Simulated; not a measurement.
# Magnetic state of CrI2 monolayer from several starts, part 2 of 2

Does CrI2 monolayer prefer parallel or opposed moments?

Plane-wave spin-polarised DFT; first run at PBEsol with U = 2.1 eV on Cr d; each input names its own settings.

So far, largest site moment (μB): step 2 (order 1, typed as ferro +) 3.72; step 3 (start 2: antiferro q=(0,1/2,0) +−) 3.70; step 4 (start 3: antiferro q=(1/2,0,0) +−) 3.71.

### 5. Start 4: ferro +

Level of this step: PBEsol with U = 2.1 eV on Cr d; plane-wave spin-polarised DFT, collinear, PAW, self-consistent single point; PAW set soft_1.

An open shell under U can end in several orbital states, so this order is run again from the occupation matrices of the lowest run so far.

Input file input.yaml:

```yaml
crystal:
  lattice:
    - [4.402547, 0.0, 0.0]
    - [-1.769265, 3.528207, 0.0]
    - [0.0, 0.0, 18.26583]
  atoms:
    - { symbol: Cr, position: [0.0, 0.0, 0.5], spin: 3.0 }
    - { symbol: I, position: [0.250276, 0.625138, 0.410603] }
    - { symbol: I, position: [0.749724, 0.374862, 0.589397] }
magnetization:
  spin_polarized: true
kpoints:
  mp_grid: { grid: [6, 6, 1] }
hamiltonian:
  xc: pbesol
  hubbard:
    occupation_matrices:
      a0_more:
        matrix:
          - [0.9944, -0.001, -0.0005, -0.0002, -0.0003]
          - [-0.001, 0.909, 0.1567, -0.0832, 0.0679]
          - [-0.0005, 0.1567, 0.675, 0.1728, -0.1261]
          - [-0.0002, -0.0832, 0.1728, 0.9013, 0.0664]
          - [-0.0003, 0.0679, -0.1261, 0.0664, 0.9407]
      a0_less:
        matrix:
          - [0.0372, 0.0048, 0.0024, 0.002, 0.0027]
          - [0.0048, 0.0766, -0.0404, 0.0184, -0.0304]
          - [0.0024, -0.0404, 0.1369, -0.0566, 0.0338]
          - [0.002, 0.0184, -0.0566, 0.0698, -0.0125]
          - [0.0027, -0.0304, 0.0338, -0.0125, 0.0624]
    sites:
      - { site: 0, l: d, u_eff: 2.1, starting_ns: [{ spin: up, occupation_matrix: a0_more }, { spin: down, occupation_matrix: a0_less }] }
    projectors: ortho-atomic
  pseudopotentials: { kind: paw, paw: { folder: soft_1 }, xc_functional: pbe }
scf:
  occupations: { method: fermi_dirac, width: 0.1 }
  lower_state_search: "off"
checkpoint:
  write: ground.run
  compress: false
  write_wavefunctions: false
  write_every: 100000
```

Command:

```bash
> dft run input.yaml --threads 4 --pin off --max-ram 8192MiB --backend cpu --events-out ev --progress --plain --runs-dir out
```

Numbers of over 12 decimals in the logs are rounded to 6 here.

What it wrote:

```text
[...]
Crystal: 3 atoms, lattice volume = 283.725 Å³
Basis set: ecut = 420 eV, 5567 PW (Γ)
Bands: 31, of which v1, the nominal top of the filled ones, is band 24 counted from 1 (23 counted from 0)
Symmetry: 2 space group operations
k-points: 20 of 36
[...]
Starting moments: Σ|m| = 3 μB on 1 of 3 sites
[...]
Free energy (F): -18213.798456 eV
[...]
Internal energy: -18213.796107 eV  (E = F + TS)
E sigma→0 (E₀):  -18213.797282 eV
Entropy (-TS):   -0.002349 eV (-0.783 meV/atom)
Fermi energy:    -0.675923 eV
[...]
--- Specified on-site occupations, and those of the state reported ---
  electrons in the specified blocks: 4.8033 specified, 4.7999 found
[...]
Occupation matrices written to <dir>
[key lines of the parts left out:]
SCF converged after 10 iterations
Magnetization: 4.0000 μB (26.0000 up, 22.0000 down)
```

It took 4.1 s on 4 threads of Arm Neoverse V2, shared host; peak memory 0.73 GiB.

The run ends ferromagnetic, with moments up to 3.72 μB.

It ends on the same state as the earlier run of this order.

### 6. Start 5: antiferro q=(0,1/2,0) +−

An open shell under U can end in several orbital states, so this order is run again from the occupation matrices of the lowest run so far.

Changes to input.yaml since step 5:

```diff
@@ -3,3 +3,3 @@
     - [4.402547, 0.0, 0.0]
-    - [-1.769265, 3.528207, 0.0]
+    - [-3.53853, 7.056414, 0.0]
     - [0.0, 0.0, 18.26583]
@@ -7,4 +7,7 @@
     - { symbol: Cr, position: [0.0, 0.0, 0.5], spin: 3.0 }
-    - { symbol: I, position: [0.250276, 0.625138, 0.410603] }
-    - { symbol: I, position: [0.749724, 0.374862, 0.589397] }
+    - { symbol: Cr, position: [0.0, 0.5, 0.5], spin: -3.0 }
+    - { symbol: I, position: [0.250276, 0.312569, 0.410603] }
+    - { symbol: I, position: [0.250276, 0.812569, 0.410603] }
+    - { symbol: I, position: [0.749724, 0.187431, 0.589397] }
+    - { symbol: I, position: [0.749724, 0.687431, 0.589397] }
 magnetization:
@@ -12,3 +15,3 @@
 kpoints:
-  mp_grid: { grid: [6, 6, 1] }
+  mp_grid: { grid: [6, 3, 1] }
 hamiltonian:
@@ -33,2 +36,3 @@
       - { site: 0, l: d, u_eff: 2.1, starting_ns: [{ spin: up, occupation_matrix: a0_more }, { spin: down, occupation_matrix: a0_less }] }
+      - { site: 1, l: d, u_eff: 2.1, starting_ns: [{ spin: up, occupation_matrix: a0_less }, { spin: down, occupation_matrix: a0_more }] }
     projectors: ortho-atomic
```

What it wrote:

```text
[...]
Crystal: 6 atoms, lattice volume = 567.450 Å³
Basis set: ecut = 420 eV, 11107 PW (Γ)
Bands: 62, of which v1, the nominal top of the filled ones, is band 48 counted from 1 (47 counted from 0)
Symmetry: 2 space group operations
[...]
k-points: 10 of 18
[...]
Starting moments: Σ|m| = 6 μB on 2 of 6 sites
[...]
Free energy (F): -36427.591596 eV
[...]
Internal energy: -36427.589248 eV  (E = F + TS)
E sigma→0 (E₀):  -36427.590422 eV
Entropy (-TS):   -0.002347 eV (-0.391 meV/atom)
Fermi energy:    -0.760548 eV
[...]
--- Specified on-site occupations, and those of the state reported ---
  electrons in the specified blocks: 9.6066 specified, 9.6113 found
[...]
Occupation matrices written to <dir>
[key lines of the parts left out:]
SCF converged after 10 iterations
Magnetization: 0.0000 μB (48.0000 up, 48.0000 down)
```

Run time: 4.6 s. Hardware: 4 threads; peak memory 1.4 GiB.

The run ends antiferromagnetic, with moments up to 3.70 μB, 0.886 meV an atom above the first run in free energy.

It ends on the same state as the earlier run of this order.

### 7. Energies of the orders

Lowest of the starts tried; no proof of the ground state. Ranking, by row:

```csv
typed order,final state,order kept,energy over the lowest (meV an atom),energy (meV a magnetic atom),largest moment (μB),net moment (μB a cell),atoms
"antiferro q=(1/2,0,0) +-",antiferromagnetic,yes,0,0,3.712,0,6
ferro +,ferromagnetic,yes,1.836,5.507,3.723,4,3
"antiferro q=(0,1/2,0) +-",antiferromagnetic,yes,2.722,8.165,3.7,0,6
```

### 8. Against a Heisenberg model

Couplings from a run on the lowest state (constrained moments), for some of the shells:

| pair | distance (Å) | mean J (meV) | range within the shell (meV) |
| --- | --- | --- | --- |
| Cr–Cr | 3.95 | 1.64 | 0 |
| Cr–Cr | 4.40 | -0.756 | 0 |
| Cr–Cr | 7.11 | 0.0262 | 0 |
| Cr–Cr | 7.87 | -0.00975 | 0 |

With E = −Σ J e·e over ordered pairs, summed pair by pair out to 7.89 Å, the orders cost (meV a magnetic atom):

| typed order | self-consistent | from the couplings |
| --- | --- | --- |
| antiferro q=(1/2,0,0) +- | 0.0 | 0.0 |
| ferro + | 5.5 | 5.8 |
| antiferro q=(0,1/2,0) +- | 8.2 | 9.4 |

### 9. Outcome

```json
{
 "lowest state found": "antiferromagnetic (typed antiferro q=(1/2,0,0) +−)",
 "largest site moment in that state": "3.71 μB",
 "net moment a cell in that state": "0 μB",
 "next state": "ferromagnetic, 5.51 meV a magnetic atom higher"
}
```

What this shows: Of the runs that finished, the antiferromagnetic state from the start «antiferro q=(1/2,0,0) +−» lies lowest, with moments up to 3.71 μB, 5.5 meV a magnetic atom below the next, a ferromagnetic state. The moments on Cr change by no more than 1 % between the orders, so they keep their size. A coupling run on the lowest state with moments reads a negative rotation (-0.62 meV a cell at q = (0.20, -0.20, 0.00) of its cell, a point of a coarse mesh), so another order, collinear or not, may lie lower; for orders in the ranking the self-consistent energies outweigh this reading. The couplings rank the orders as the self-consistent runs do; the largest miss is 1.28 meV, on an order at 8.17 meV.

**Limits.** Only the starts of this study were tried; further patterns, canted and longer-period orders are not in the ranking. The program's own search for lower states was off in the run that this rests on.

[Logs and program files are shortened in this print: banners, set-up blocks, solver, clock and traceback lines can be left out without a mark of their own.]

[Logs are printed without paths, hosts, clocks, repeated set-up lines and the standing remarks that a program may print on its own settings, such as how far it seeks lower states.]

[Hosts, paths, dates, database ids (printed as entryN), source tags and the programs' standing remarks are cut or masked in the printed files.]

[Where a cell is said to come from a database of computed structures, the database is the Materials Project.]
